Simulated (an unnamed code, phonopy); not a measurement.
# ZrO2 (Cubic zirconia): energy less the reference against volume, fitted and tested on a withheld row

The database entry behind the starting cell differs from later determinations by our own check (about 0.5 % short), so it need not match the best structure at ambient conditions.

System: ZrO2 (Cubic zirconia), 1 Zr and 2 O in the cell, space group Fm-3m. From the study “Grüneisen parameters and expansion of ZrO2 (Cubic zirconia, Fm-3m)”.

Method: DFT LDA, scalar-relativistic, plane waves, PAW (unnamed code). Settings shared by all rows: cutoff 420 eV. Imaginary modes appear at V/V0 = 0.97, 0.985, 1, 1.015, 1.03 and 1.05, so too few stable volumes remain for a free-energy fit.

Computed values, one withheld:

```
volume (Å³/atom)  energy less the reference (meV/atom)
          10.264                                  8.52
          10.423                                  2.02
          10.581                                  0.00
           10.74                                  1.96
          10.899                                     ?
          11.111                                 20.59
```

**Question.** Fit the rows given and predict the energy less the reference at volume = 10.899 Å³/atom.

**Law.** Energy against volume follows the Birch–Murnaghan form, which is a polynomial in the Eulerian strain: second order (which fixes B′ at 4), a parabola in t = (V/10.74)^(−2/3) − 1. In symbols, E = c0 + c1 t + c2 t², with energy less the reference in meV/atom.

**Fit.** Least squares on 5 rows gives c0 = 1.9369, c1 = -391.753 and c2 = 19736.

```
volume (Å³/atom)          t  computed     fit  computed − fit
          10.264   0.030683      8.52   8.497           0.023
          10.423   0.020174      2.02   2.066          -0.046
          10.581   0.009993      0.00  -0.007           0.007
           10.74          0      1.96   1.937           0.023
          11.111  -0.022386     20.59  20.597          -0.007
```

The slope vanishes at t = 0.009925, so the minimum lies at V = 10.74 × (1 + t)^(−3/2) = 10.58 Å³/atom. There B = V d²E/dV² = (4/9)(1 + t)² (d²E/dt²) / V = 271 GPa.

**Prediction.** At volume = 10.899 Å³/atom, t = -0.0097495, so the law predicts 7.632 meV/atom. The computed value is 7.72 meV/atom, 0.088 above the prediction. The row lies between fitted rows, so this is an interpolation. The miss is 3.4 times the rms residual of the fit, 0.026.

Wall times in the study that this comes from, which may hold more runs than are used here (unnamed code, LDA, ZrO2, 3 atoms, cutoff 420 eV), all on 8 threads of Arm Neoverse V2, shared host:

| run | k-mesh | q-mesh | runs | wall time |
| --- | --- | --- | --- | --- |
| SCF | 6×6×6 | – | 1 | 0.74 s |
| cell relaxation | 8×8×8 | – | 2 | 0.51 to 1.5 s each |
| DFPT phonons | 8×8×8 | 4×4×4 | 6 | 29 to 35 s each |
| SCF | 8×8×8 | – | 5 | 0.29 to 0.8 s each |

[Logs are printed without paths, hosts, clocks, repeated set-up lines and the standing remarks that a program may print on its own settings, such as how far it seeks lower states.]

[Hosts, paths, dates, database ids (printed as entryN), source tags and the programs' standing remarks are cut or masked in the printed files.]

[A step with changed settings may run another functional than the one named; its input shows which.]
